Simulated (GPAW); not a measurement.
Computed results, one entry a study. Some values are withheld and marked by numbers in brackets.

**Bilayer MgCl2: surface electronic structure**

The cell holds 6 atoms: 4 Cl and 2 Mg. Cell: a = 3.933 Å, b = 3.933 Å, c = 23.326 Å, α = 90.0°, β = 90.0°, γ = 90.0°. It derives from MgCl2. How the cell was made: sheets cut from a layered crystal; 2 sheets.; then relaxed. Regions: L1, 1 atom (1 Cl); L2, 1 atom (1 Mg); L3, 1 atom (1 Cl); rest, 3 atoms (2 Cl and 1 Mg). Vacuum lies along c.

```yaml
method: DFT, PBEsol, PAW datasets of GPAW, plane waves, scalar-relativistic
program: GPAW 26.7.0
settings_of_one_run: cutoff 420 eV, 8×8×1 k-mesh, Fermi-Dirac occupations, smearing width 0.02 eV, gpaw pw, DOS method Gaussian, spectral half width 0.08 eV, supercell matrix ([1, 0, 0], [0, 1, 0], [0, 0, 1]), primitive lattice ([3.933483, 0.0, 0.0], [0.0, 3.933483, 0.0], [0.0, 0.0, 23.326278]) Å, weights of the smooth orbitals' Fourier coefficients, renormalised
cost: 2 runs, 5.8 min in all on 4 MPI ranks of Arm Neoverse V1, shared host (the runs of this entry)
notes: The affinity uses the Kohn–Sham gap, which is too small, so the true affinity is lower and the true ionisation potential usually higher.
ionisation_potential: 8.05 eV
electron_affinity_kohn_sham: [1]
```

Q: Give the missing entries.

[1] electron affinity (Kohn–Sham) (MgCl2): 3.00 eV. The valence top of bilayer MgCl2 lies 8.05 eV below the vacuum and the lowest empty level 3.00 eV.

[Logs are printed without paths, hosts, clocks, repeated set-up lines and the standing remarks that a program may print on its own settings, such as how far it seeks lower states.]

[Hosts, paths, dates, database ids (printed as entryN), source tags and the programs' standing remarks are cut or masked in the printed files.]

[Maps of the electrostatic potential energy from the unnamed code leave out the sawtooth potential of an applied field or a dipole correction, so their vacuum need not be flat; work functions include it.]
